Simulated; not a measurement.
**Magnetic state of KCoF3 from several starts**

Wanted: the moments of KCoF3 and the energy of each order that was tried.

Calculated with an electronic-structure code; PBE with U = 3.5 eV on Co d; plane-wave spin-polarised DFT, collinear, PAW, self-consistent single point; PAW set soft_1.

### Step 1. Set-up

Symmetry: Pm-3m, No. 221, cubic system. The conventional cell has a = 4.071 Å, b = 4.071 Å, c = 4.071 Å, α = 90.00°, β = 90.00°, γ = 90.00°. Nearest to K lie 12 F at 2.88 Å. Co has 6 F at 2.04 Å nearest. Nearest to F lie 2 Co at 2.04 Å and 4 K at 2.88 Å. Farther neighbours and most contacts between anions are not listed.

Structure file:

```cif
data_structure
_symmetry_space_group_name_H-M 'P 1'
_symmetry_Int_Tables_number 1
_cell_length_a 4.0710
_cell_length_b 4.0710
_cell_length_c 4.0710
_cell_angle_alpha 90.000
_cell_angle_beta 90.000
_cell_angle_gamma 90.000
_cell_volume 67.47
loop_
_atom_site_label
_atom_site_type_symbol
_atom_site_fract_x
_atom_site_fract_y
_atom_site_fract_z
_atom_site_occupancy
K1 K 0.00000 0.00000 0.00000 1
Co2 Co 0.50000 0.50000 0.50000 1
F3 F 0.00000 0.50000 0.50000 1
F4 F 0.50000 0.00000 0.50000 1
F5 F 0.50000 0.50000 0.00000 1
```

### Step 2. Order 1, typed as ferro +

The first start has every moment pointing the same way.

File input.yaml:

```yaml
crystal:
  lattice:
    - [4.071, 0.0, 0.0]
    - [0.0, 4.071, 0.0]
    - [0.0, 0.0, 4.071]
  atoms:
    - { symbol: K, position: [0.0, 0.0, 0.0] }
    - { symbol: Co, position: [0.5, 0.5, 0.5], spin: 3.0 }
    - { symbol: F, position: [0.0, 0.5, 0.5] }
    - { symbol: F, position: [0.5, 0.0, 0.5] }
    - { symbol: F, position: [0.5, 0.5, 0.0] }
magnetization:
  spin_polarized: true
kpoints:
  mp_grid: { grid: [6, 6, 6] }
hamiltonian:
  xc: pbe
  hubbard:
    sites: [{ species: Co, l: d, u_eff: 3.5 }]
    projectors: ortho-atomic
  pseudopotentials: { kind: paw, paw: { folder: soft_1 } }
scf:
  occupations: { method: fermi_dirac, width: 0.05 }
checkpoint:
  write: ground.run
  compress: false
  write_wavefunctions: false
  write_every: 100000
```

The run is started by

```bash
> dft run input.yaml --threads 4 --pin off --max-ram 8192MiB --backend cpu --events-out ev --progress --plain --runs-dir out
```

Numbers of over 12 decimals in the logs are rounded to 6 here.

The program printed:

```text
Engine: dft, x86_64-unknown-linux-gnu
Pseudopotentials: kind: paw
Pseudopotential: K, paw, valence charge 9, recommended cutoff 420 eV (normal), soft_1/K.paw
Pseudopotential: Co, paw, valence charge 17, recommended cutoff 420 eV (normal), soft_1/Co.paw
Pseudopotential: F, paw, valence charge 7, recommended cutoff 420 eV (normal), soft_1/F.paw
Functional definition: PBE
  parameter kappa = 0.804
  parameter beta = 0.066725
  exchange = pbe_x(kappa = kappa, mu = beta*pi^2/3)
  correlation = pbe_c(beta = beta)
Crystal: 5 atoms, lattice volume = 67.469 Å³
Basis set: ecut = 420 eV, 1357 PW (Γ)
Bands: 30, of which v1, the nominal top of the filled ones, is band 24 counted from 1 (23 counted from 0)
Symmetry: 48 space group operations
Space group: Pm-3m (ITA 221), of the structure as read, at distance tolerance 4.1e-5 Å
Magnetic group: BNS 221.92 (UNI 1594), of the structure as read, at distance tolerance 4.1e-5 Å
k-points: 20 of 216
Non-local potential: K, projectors of the file, l = 0: 3, l = 1: 2, l = 2: 2
Non-local potential: Co, projectors of the file, l = 0: 3, l = 1: 2, l = 2: 3, l = 3: 1
Non-local potential: F, projectors of the file, l = 0: 2, l = 1: 2, l = 2: 1
PAW form: soft (Blöchl's): semilocal exchange-correlation on the pseudo side does not see the compensation charge
PAW one-centre angular grid: K, 110 points (default); XC on 64 Gauss nodes
PAW one-centre angular grid: Co, 590 points (default); XC on 64 Gauss nodes
PAW one-centre angular grid: F, 110 points (default); XC on 64 Gauss nodes
Initial density: superposition of atomic densities (chi_scale 0.1, normalization cell, long waves kept (reshape's long-wave potential 0.00 eV rms))
Starting moments: Σ|m| = 3 μB on 1 of 5 sites
Initial wavefunctions: pseudopotential atomic-orbital guess
Functional: x = pbe(κ = 0.804, μ = 0.219515), c = pbe(β = 0.066725)
SCF iter   1: F=—  HF=-9109.620736 eV  |F-HF|=—  |Δ(HF+E_count)|=         —  Δρ=4.11e-1 (↑1.53e-1 ↓4.11e-1)  dr2=1.61e2  dr2_m=1.43e1  M=0.603 μB ∫|m|=0.618 μB  β_m=0.30  ethr=3.10e-3  ⟨swp⟩=6.4  Hψ=5144  notcnv=0
preconditioner: auto → Kerker (q_TF=auto, 2.569 Å⁻¹)  [metal: Δε(μ)=0.027 eV  Ē_g=14.353 eV  σ=0.050 eV  W_gap=0.13  n_scr=18 (ndim 8)  ℏωp=27.5 eV  f_vac=0.014  D(μ)=7.93/eV (n_scr^D=92)]
spin=Collinear: Kerker preconditioning applied to the charge; magnetization (m = ρ↑ − ρ↓) channel mixes plain (no charge-response kernel on spin).
SCF iter   2: F=—  HF=-9090.577605 eV  |F-HF|=—  |Δ(HF+E_count)|=    1.90e1  Δρ=8.79e-2 (↑4.19e-2 ↓8.79e-2)  dr2=3.30e0  dr2_m=1.26e0  M=3.000 μB ∫|m|=3.002 μB  β_m=1.00  ethr=3.10e-3  ⟨swp⟩=3.8  Hψ=3229  notcnv=0  defer=40
SCF iter   3: F=—  HF=-9089.312936 eV  |F-HF|=—  |Δ(HF+E_count)|=    1.26e0  Δρ=2.60e-2 (↑2.51e-2 ↓2.60e-2)  dr2=1.19e0  dr2_m=5.82e-3  M=3.000 μB ∫|m|=3.006 μB  β_m=1.00  ethr=3.10e-3  ⟨swp⟩=2.6  Hψ=2695  notcnv=0  defer=45
SCF iter   4: F=—  HF=-9089.869204 eV  |F-HF|=—  |Δ(HF+E_count)|=   5.56e-1  Δρ=1.92e-2 (↑1.92e-2 ↓1.72e-2)  dr2=6.78e-1  dr2_m=3.55e-3  M=3.000 μB ∫|m|=3.007 μB  β_m=0.30  ethr=2.52e-3  ⟨swp⟩=3.5  Hψ=2819  notcnv=0  defer=56
Mixer restart at iter 4: flushing history
spin-set hold released at iteration 4 (site moments contracting): the magnetisation degrees of freedom join the quasi-Newton model from the next iteration; the mixer history was flushed
SCF iter   5: F=—  HF=-9089.851400 eV  |F-HF|=—  |Δ(HF+E_count)|=   1.78e-2  Δρ=7.00e-3 (↑6.64e-3 ↓7.00e-3)  dr2=1.45e-1  dr2_m=9.47e-3  M=3.000 μB ∫|m|=3.015 μB  β_m=0.42  ethr=1.44e-3  ⟨swp⟩=2.5  Hψ=2431  notcnv=0  defer=59
SCF iter   6: F=—  HF=-9090.060717 eV  |F-HF|=—  |Δ(HF+E_count)|=   2.09e-1  Δρ=6.72e-3 (↑4.14e-3 ↓6.72e-3)  dr2=9.59e-2  dr2_m=5.07e-3  M=3.000 μB ∫|m|=3.018 μB  β_m=0.69  ethr=3.08e-4  ⟨swp⟩=2.1  Hψ=2285  notcnv=0  defer=59
SCF iter   7: F=—  HF=-9090.116093 eV  |F-HF|=—  |Δ(HF+E_count)|=   5.54e-2  Δρ=1.95e-3 (↑1.79e-3 ↓1.95e-3)  dr2=2.08e-2  dr2_m=9.60e-5  M=3.000 μB ∫|m|=3.018 μB  β_m=0.84  ethr=2.04e-4  ⟨swp⟩=2.9  Hψ=2393  notcnv=0  defer=59
SCF iter   8: F=—  HF=-9090.112159 eV  |F-HF|=—  |Δ(HF+E_count)|=   3.93e-3  Δρ=1.56e-3 (↑1.11e-3 ↓1.56e-3)  dr2=5.70e-3  dr2_m=1.47e-4  M=3.000 μB ∫|m|=3.017 μB  β_m=0.88  ethr=4.42e-5  ⟨swp⟩=2.4  Hψ=2012  notcnv=0  defer=59
SCF iter   9: F=—  HF=-9090.110634 eV  |F-HF|=—  |Δ(HF+E_count)|=   1.52e-3  Δρ=7.34e-4 (↑6.10e-4 ↓7.34e-4)  dr2=9.14e-4  dr2_m=1.85e-5  M=3.000 μB ∫|m|=3.017 μB  β_m=0.91  ethr=1.21e-5  ⟨swp⟩=2.2  Hψ=2042  notcnv=0  defer=57
[...]
SCF 1 converged in 14 iterations: F = -9090.110351 eV  dr2 = 1.37e-9
  greatest PAW one-centre occupation: 1.003 electrons in one spin orbital (limit 2), on the Co atom at site 1 (counted from 0), in its partial waves of l = 1
Symmetry: 12 space group operations
k-points: 32 of 216
Initial density: read from a saved state, or passed on in memory by an earlier SCF of this step, an earlier step, the calling program or the single point that the run made first
Starting moments: Σ|m| = 3 μB on 1 of 5 sites; this step starts from the density that it was given
[...]
preconditioner: auto → Resta (q_TF=auto, 2.569 Å⁻¹)  ε∞=3.9  [insulator: Δε(μ)=2.423 eV  Ē_g=16.457 eV  σ=0.050 eV  W_gap=1.00  n_scr=18 (ndim 8)  ℏωp=28.2 eV  f_vac=0.076  D(μ)=0.00/eV (n_scr^D=0)  ε∞_Penn≈3.9]
spin=Collinear: Resta preconditioning applied to the charge; magnetization (m = ρ↑ − ρ↓) channel mixes plain (no charge-response kernel on spin).
[...]
SCF iter   7: F=-9091.145304 eV  HF=-9091.145304 eV  |F-HF|=2.87e-9  |Δ(HF+E_count)|=   7.54e-9  Δρ=1.67e-6 (↑1.67e-6 ↓1.56e-6)  dr2=3.27e-9  dr2_m=3.96e-11  M=3.000 μB ∫|m|=3.018 μB  ethr=2.13e-10  ⟨swp⟩=1.0  Hψ=5108  notcnv=0
SCF iter   8: F=-9091.145304 eV  HF=-9091.145304 eV  |F-HF|=2.86e-9  |Δ(HF+E_count)|=  7.28e-12  Δρ=1.67e-6 (↑1.67e-6 ↓1.56e-6)  dr2=3.26e-9  dr2_m=4.05e-11  M=3.000 μB ∫|m|=3.018 μB  ethr=6.96e-12  ⟨swp⟩=1.0  Hψ=5601  notcnv=0
SCF 2 converged in 8 iterations: F = -9091.145304 eV  dr2 = 3.26e-9
iter 1 solved again at ethr=2.31e-7 eV; its pass at ethr=3.10e-3 eV (dr2=1.09e-4 eV) is discarded
SCF iter   1: F=—  HF=-9091.145304 eV  |F-HF|=—  |Δ(HF+E_count)|=         —  Δρ=1.52e-6 (↑1.52e-6 ↓1.33e-6)  dr2=2.21e-9  dr2_m=3.60e-11  M=3.000 μB ∫|m|=3.018 μB  β_m=0.30  ethr=2.31e-7  ⟨swp⟩=3.0  Hψ=12710  notcnv=0
eigensolver tolerance schedule: the retry pair's looser diagonalisation over-reported the residual by 49197.11 of it (diagonalisation noise at an unbounded share of the residual, at the tolerance the schedule requests for it); recorded, not acted on — ethr = c·dr2/N_el stays at c = 1.0e-1
preconditioner: auto → Resta (q_TF=auto, 2.569 Å⁻¹)  ε∞=3.9  [insulator: Δε(μ)=2.931 eV  Ē_g=16.484 eV  σ=0.050 eV  W_gap=1.00  n_scr=18 (ndim 8)  ℏωp=28.2 eV  f_vac=0.073  D(μ)=0.00/eV (n_scr^D=0)  ε∞_Penn≈3.9]
spin=Collinear: Resta preconditioning applied to the charge; magnetization (m = ρ↑ − ρ↓) channel mixes plain (no charge-response kernel on spin).
SCF iter   2: F=—  HF=-9091.145304 eV  |F-HF|=—  |Δ(HF+E_count)|=   1.49e-7  Δρ=8.33e-7 (↑8.33e-7 ↓7.45e-7)  dr2=7.74e-10  dr2_m=2.07e-11  M=3.000 μB ∫|m|=3.018 μB  β_m=0.49  ethr=4.70e-12  ⟨swp⟩=5.4  Hψ=6875  notcnv=0
SCF iter   3: F=-9091.145304 eV  HF=-9091.145304 eV  |F-HF|=1.11e-10  |Δ(HF+E_count)|=  1.66e-10  Δρ=3.40e-7 (↑2.89e-7 ↓3.40e-7)  dr2=1.55e-10  dr2_m=5.39e-12  M=3.000 μB ∫|m|=3.018 μB  ethr=1.65e-12  ⟨swp⟩=1.0  Hψ=5280  notcnv=0
SCF 3 converged in 3 iterations: F = -9091.145304 eV  dr2 = 1.55e-10
Symmetry: 4 space group operations
k-points: 68 of 216
Initial wavefunctions: those read from a saved state, or passed on in memory by an earlier step or the calling program
iter 1 solved again at ethr=1.00e-12 eV; its pass at ethr=2.13e-6 eV (dr2=1.55e-10 eV) is discarded
SCF iter   1: F=—  HF=-9091.145304 eV  |F-HF|=—  |Δ(HF+E_count)|=         —  Δρ=3.40e-7 (↑2.89e-7 ↓3.40e-7)  dr2=1.55e-10  dr2_m=5.41e-12  M=3.000 μB ∫|m|=3.018 μB  ethr=1.00e-12  ⟨swp⟩=1.0  Hψ=19890  notcnv=0
spin=Collinear: Resta preconditioning applied to the charge; magnetization (m = ρ↑ − ρ↓) channel mixes plain (no charge-response kernel on spin).
SCF iter   2: F=—  HF=-9091.145303 eV  |F-HF|=—  |Δ(HF+E_count)|=   1.45e-6  Δρ=4.32e-5 (↑1.45e-5 ↓4.32e-5)  dr2=8.54e-7  dr2_m=1.95e-7  M=3.000 μB ∫|m|=3.018 μB  ethr=2.13e-6  ⟨swp⟩=1.0  Hψ=13747  notcnv=0
SCF iter   3: F=-9091.145304 eV  HF=-9091.145304 eV  |F-HF|=1.47e-9  |Δ(HF+E_count)|=   1.44e-6  Δρ=1.65e-6 (↑1.34e-6 ↓1.65e-6)  dr2=2.45e-9  dr2_m=4.10e-10  M=3.000 μB ∫|m|=3.018 μB  ethr=2.13e-10  ⟨swp⟩=1.9  Hψ=10848  notcnv=0
an SCF along what the orbitals of the run's state read of its open shells (or to have them read: on a GPU, or by another smearing), with 44 of the crystal's symmetry operations given up (68 k-points in place of 20), reached no lower state that the run goes on to. This is no proof of a minimum
SCF converged after 3 iterations
Magnetization: 3.0000 μB (25.0000 up, 22.0000 down)
Absolute magnetization: 3.0143 μB (∫|ρ↑−ρ↓|, with the PAW one-centre terms)
Spin contamination: 0.0026 ħ² per cell (⟨S²⟩ above its minimum at these occupations)
Per-site moments (μB) at R_I (Å): [(-0.000431828, 1.187436), (2.619101, 0.83964375), (0.057471, 0.83964375), (0.057471, 0.83964375), (0.057471, 0.83964375)]
Free energy (F): -9091.145304 eV
Harris-Foulkes:  -9091.145304 eV  (|F-HF|=1.11e-10)
Internal energy: -9091.145304 eV  (E = F + TS)
E sigma→0 (E₀):  -9091.145304 eV
Fermi energy:    7.065300 eV
--- Per-component energies (eV) ---
  E_band       = -608.422451
  E_kinetic    = 1134.610350
  E_local      = -6280.765841  (includes V_loc(G=0)·N_el)
  E_nonlocal   = 716.709851
  E_hartree    = 2609.237294
  E_xc         = -456.024048
  E_vxc        = -576.659193  (∫ρ·V_xc dr)
  E_hubbard    = 0.381908  (on-site DFT+U / exact-exchange correction)
  E_vhub       = -11.847214  (the Hubbard potential's part of the band-sum identity)
  E_paw        = -2973.578159  (= ΣΔE_a)
  E_vpaw       = -808.947729  (= ΣTr[D̂ρ^β])
  E_aug_tail   = 0.002179  (compensation charges beyond the density's cutoff)
  E_ewald      = -3841.718838
  E_smearing   = -0.000000  (= −TS)
  E_closure    = -0.000000  (closes the sum)
  Σ components = -9091.145304   (vs F -9091.145304, Δ=0.00e0)
--- Band table (eV; the first three rows and the last of 64) ---
  k-point 0 ↑: bands = [... 20 lower, 2.7394, 2.7394, 2.8702, 2.8994, 2.8994, 9.5847, 13.4745, 13.4745, ... 2 higher]
  k-point 1 ↑: bands = [... 20 lower, 2.7901, 2.7955, 3.1228, 3.2919, 3.3397, 10.0772, 13.6906, 13.7049, ... 2 higher]
  k-point 2 ↑: bands = [... 20 lower, 2.7512, 2.7537, 3.4516, 3.7633, 3.8560, 11.3138, 13.7960, 14.1473, ... 2 higher]
  k-point 31 ↓: bands = [... 20 lower, 5.4493, 5.4493, 9.1762, 10.6994, 10.6994, 13.5684, 13.5813, 13.5813, ... 2 higher]
Occupation matrices written to <dir>
```

Run time: 17 s. Hardware: 4 threads of AMD EPYC 9R14 (Zen 4), shared host; peak memory 0.96 GiB; 62 s of CPU time.

Site moment by atom:

| atom | site moment (μB) |
| --- | --- |
| K1 | 0.00 |
| Co2 | 2.62 |
| F3 | 0.06 |
| F4 | 0.06 |
| F5 | 0.06 |

The run ends ferromagnetic, with moments up to 2.62 μB.

### Step 3. Run 2 (antiferro q=(0,0,1/2) +−)

Wavevectors q are in fractions of the reciprocal vectors of the first cell as typed.

Opposed moments come next; the k mesh has the same density, so that energies compare.

The shells start from the occupation matrices of the lowest run so far, in the hope that the orders share one orbital state.

The cell is doubled to 10 atoms to hold this order.

File input.yaml:

```yaml
crystal:
  lattice:
    - [4.071, 0.0, 0.0]
    - [0.0, 4.071, 0.0]
    - [0.0, 0.0, 8.142]
  atoms:
    - { symbol: K, position: [0.0, 0.0, 0.0] }
    - { symbol: K, position: [0.0, 0.0, 0.5] }
    - { symbol: Co, position: [0.5, 0.5, 0.25], spin: 3.0 }
    - { symbol: Co, position: [0.5, 0.5, 0.75], spin: -3.0 }
    - { symbol: F, position: [0.0, 0.5, 0.25] }
    - { symbol: F, position: [0.0, 0.5, 0.75] }
    - { symbol: F, position: [0.5, 0.0, 0.25] }
    - { symbol: F, position: [0.5, 0.0, 0.75] }
    - { symbol: F, position: [0.5, 0.5, 0.0] }
    - { symbol: F, position: [0.5, 0.5, 0.5] }
magnetization:
  spin_polarized: true
kpoints:
  mp_grid: { grid: [6, 6, 3] }
hamiltonian:
  xc: pbe
  hubbard:
    occupation_matrices:
      a1_more:
        matrix:
          - [0.9964, 0.0, 0.0, 0.0, 0.0]
          - [0.0, 0.998, 0.0, 0.0, 0.0]
          - [0.0, 0.0, 0.998, 0.0, 0.0]
          - [0.0, 0.0, 0.0, 0.9964, 0.0]
          - [0.0, 0.0, 0.0, 0.0, 0.998]
      a1_less:
        matrix:
          - [0.1315, 0.0758, 0.0758, 0.0, -0.1517]
          - [0.0758, 0.6509, -0.3064, 0.1313, -0.3064]
          - [0.0758, -0.3064, 0.6509, -0.1313, -0.3064]
          - [0.0, 0.1313, -0.1313, 0.1315, 0.0]
          - [-0.1517, -0.3064, -0.3064, 0.0, 0.6509]
    sites:
      - { site: 2, l: d, u_eff: 3.5, starting_ns: [{ spin: up, occupation_matrix: a1_more }, { spin: down, occupation_matrix: a1_less }] }
      - { site: 3, l: d, u_eff: 3.5, starting_ns: [{ spin: up, occupation_matrix: a1_less }, { spin: down, occupation_matrix: a1_more }] }
    projectors: ortho-atomic
  pseudopotentials: { kind: paw, paw: { folder: soft_1 } }
scf:
  occupations: { method: fermi_dirac, width: 0.05 }
  lower_state_search: "off"
checkpoint:
  write: ground.run
  compress: false
  write_wavefunctions: false
  write_every: 100000
```

The program printed:

```text
Warning: crystal.symmetry: narrowed to the stabiliser of the occupation matrices — unitary ops 16 → 4, anti-unitary 16 → 4; lowered by the specified shells (site 2, l: d), (site 3, l: d); largest admitted image defect 8.9e-16, smallest excluded 6.1e-1 — at a splitting's scale: the group the occupation matrices' own texture admits
[...]
Crystal: 10 atoms, lattice volume = 134.938 Å³
Basis set: ecut = 420 eV, 2699 PW (Γ)
Bands: 60, of which v1, the nominal top of the filled ones, is band 47 counted from 1 (46 counted from 0)
Symmetry: 4 space group operations
k-points: 34 of 108
[...]
Starting moments: Σ|m| = 6 μB on 2 of 10 sites
[...]
SCF iter   1: F=—  HF=-18216.794423 eV  |F-HF|=—  |Δ(HF+E_count)|=         —  Δρ=3.04e-1 (↑3.04e-1 ↓3.04e-1)  dr2=3.13e2  dr2_m=2.70e1  M=0.000 μB ∫|m|=1.104 μB  β_m=0.30  ethr=3.10e-3  ⟨swp⟩=7.4  Hψ=8216  notcnv=0  defer=20
[...]
SCF iter  19: F=-18182.335426 eV  HF=-18182.335426 eV  |F-HF|=3.13e-8  |Δ(HF+E_count)|=   6.76e-6  Δρ=4.10e-6 (↑4.10e-6 ↓4.10e-6)  dr2=2.50e-8  dr2_m=8.10e-9  M=0.000 μB ∫|m|=5.921 μB  ethr=5.75e-11  ⟨swp⟩=4.0  Hψ=6936  notcnv=0
SCF 1 converged in 19 iterations: F = -18182.335426 eV  dr2 = 2.50e-8
[...]
SCF converged after 19 iterations
Magnetization: 0.0000 μB (47.0000 up, 47.0000 down)
Absolute magnetization: 5.9141 μB (∫|ρ↑−ρ↓|, with the PAW one-centre terms)
[...]
Per-site moments (μB) at R_I (Å): [(9.120338107661813e-17, 1.187436), (-9.131805063030014e-17, 1.187436), (2.606330, 0.83964375), (-2.606330, 0.83964375), (0.055374, 0.83964375), (-0.055374, 0.83964375), (0.055374, 0.83964375), (-0.055374, 0.83964375), (-8.874627924015866e-16, 0.83964375), (7.857277806343781e-16, 0.83964375)]
Free energy (F): -18182.335426 eV
[...]
Internal energy: -18182.335426 eV  (E = F + TS)
E sigma→0 (E₀):  -18182.335426 eV
Fermi energy:    7.088513 eV
[...]
--- Specified on-site occupations, and those of the state reported ---
  electrons in the specified blocks: 14.4050 specified, 14.4255 found
  site 2 (l=d) ↓: largest change of an orbital's occupation 0.0143; electrons 2.2157 specified, 2.2245 found; spectral distance 0.0090
  site 3 (l=d) ↑: largest change of an orbital's occupation 0.0143; electrons 2.2157 specified, 2.2245 found; spectral distance 0.0090
[...]
Occupation matrices written to <dir>
```

It took 5.5 s on 4 threads; peak memory 0.82 GiB.

Site moment by atom:

```csv
atom,site moment (μB)
K1,0.00
K2,0.00
Co3,2.61
Co4,-2.61
F5,0.06
F6,-0.06
F7,0.06
F8,-0.06
F9,0.00
F10,0.00
```

The run ends antiferromagnetic, with moments up to 2.61 μB, 4.48 meV an atom below the first run in free energy.

### Step 4. Run 3 (antiferro q=(1/2,1/2,1/2) +−)

A self-consistent run from these starting moments shows which magnetic state they lead to.

The shells start from the occupation matrices of the lowest run so far, in the hope that the orders share one orbital state.

This order needs a doubled cell of 10 atoms.

This run holds the same structure in another cell (a 4.071 → 8.142 Å, b 4.071 → 5.757 Å, c 8.142 → 5.757 Å, α 90.0 → 60.0°, β 90.0 → 45.0°, γ 90.0 → 45.0°).

File input.yaml:

```yaml
crystal:
  lattice:
    - [8.142, 0.0, 0.0]
    - [4.071, 4.071, 0.0]
    - [4.071, 0.0, 4.071]
  atoms:
    - { symbol: K, position: [0.0, 0.0, 0.0] }
    - { symbol: K, position: [0.5, 0.0, 0.0] }
    - { symbol: Co, position: [0.75, 0.5, 0.5], spin: 3.0 }
    - { symbol: Co, position: [0.25, 0.5, 0.5], spin: -3.0 }
    - { symbol: F, position: [0.5, 0.5, 0.5] }
    - { symbol: F, position: [0.0, 0.5, 0.5] }
    - { symbol: F, position: [0.0, 0.0, 0.5] }
    - { symbol: F, position: [0.5, 0.0, 0.5] }
    - { symbol: F, position: [0.0, 0.5, 0.0] }
    - { symbol: F, position: [0.5, 0.5, 0.0] }
magnetization:
  spin_polarized: true
kpoints:
  mp_grid: { grid: [3, 6, 6] }
hamiltonian:
  xc: pbe
  hubbard:
    occupation_matrices:
      a1_more:
        matrix:
          - [0.9944, 0.0, 0.0, 0.0, 0.0]
          - [0.0, 0.998, 0.0, 0.0, 0.0]
          - [0.0, 0.0, 0.998, 0.0, 0.0]
          - [0.0, 0.0, 0.0, 0.9963, 0.0]
          - [0.0, 0.0, 0.0, 0.0, 0.998]
      a1_less:
        matrix:
          - [0.1373, 0.0729, 0.0729, 0.0, -0.1444]
          - [0.0729, 0.6539, -0.3017, 0.134, -0.3092]
          - [0.0729, -0.3017, 0.6539, -0.134, -0.3092]
          - [0.0, 0.134, -0.134, 0.1328, 0.0]
          - [-0.1444, -0.3092, -0.3092, 0.0, 0.6466]
    sites:
      - { site: 2, l: d, u_eff: 3.5, starting_ns: [{ spin: up, occupation_matrix: a1_more }, { spin: down, occupation_matrix: a1_less }] }
      - { site: 3, l: d, u_eff: 3.5, starting_ns: [{ spin: up, occupation_matrix: a1_less }, { spin: down, occupation_matrix: a1_more }] }
    projectors: ortho-atomic
  pseudopotentials: { kind: paw, paw: { folder: soft_1 } }
scf:
  occupations: { method: fermi_dirac, width: 0.05 }
  lower_state_search: "off"
checkpoint:
  write: ground.run
  compress: false
  write_wavefunctions: false
  write_every: 100000
```

The program printed:

```text
[...]
Crystal: 10 atoms, lattice volume = 134.938 Å³
Basis set: ecut = 420 eV, 2685 PW (Γ)
Bands: 60, of which v1, the nominal top of the filled ones, is band 47 counted from 1 (46 counted from 0)
Symmetry: 4 space group operations
k-points: 34 of 108
[...]
Starting moments: Σ|m| = 6 μB on 2 of 10 sites
[...]
Free energy (F): -18182.417611 eV
[...]
Internal energy: -18182.417611 eV  (E = F + TS)
E sigma→0 (E₀):  -18182.417611 eV
Fermi energy:    7.028782 eV
[...]
--- Specified on-site occupations, and those of the state reported ---
  electrons in the specified blocks: 14.4184 specified, 14.4493 found
[...]
Occupation matrices written to <dir>
[key lines of the parts left out:]
SCF converged after 18 iterations
Magnetization: 0.0000 μB (47.0000 up, 47.0000 down)
```

It took 5.3 s on 4 threads; peak memory 0.86 GiB.

Site moment by atom:

```
atom  site moment (μB)
  K1              0.00
  K2              0.00
 Co3              2.58
 Co4             -2.58
  F5              0.00
  F6              0.00
  F7              0.00
  F8              0.00
  F9              0.00
 F10              0.00
```

The run ends antiferromagnetic, with moments up to 2.58 μB, 12.7 meV an atom below the first run in free energy.

[end of part 1 of 2]

[Logs and program files are shortened in this print: banners, set-up blocks, solver, clock and traceback lines can be left out without a mark of their own.]

[Logs are printed without paths, hosts, clocks, repeated set-up lines and the standing remarks that a program may print on its own settings, such as how far it seeks lower states.]

[Hosts, paths, dates, database ids (printed as entryN), source tags and the programs' standing remarks are cut or masked in the printed files.]

[Where a cell is said to come from a database of computed structures, the database is the Materials Project.]
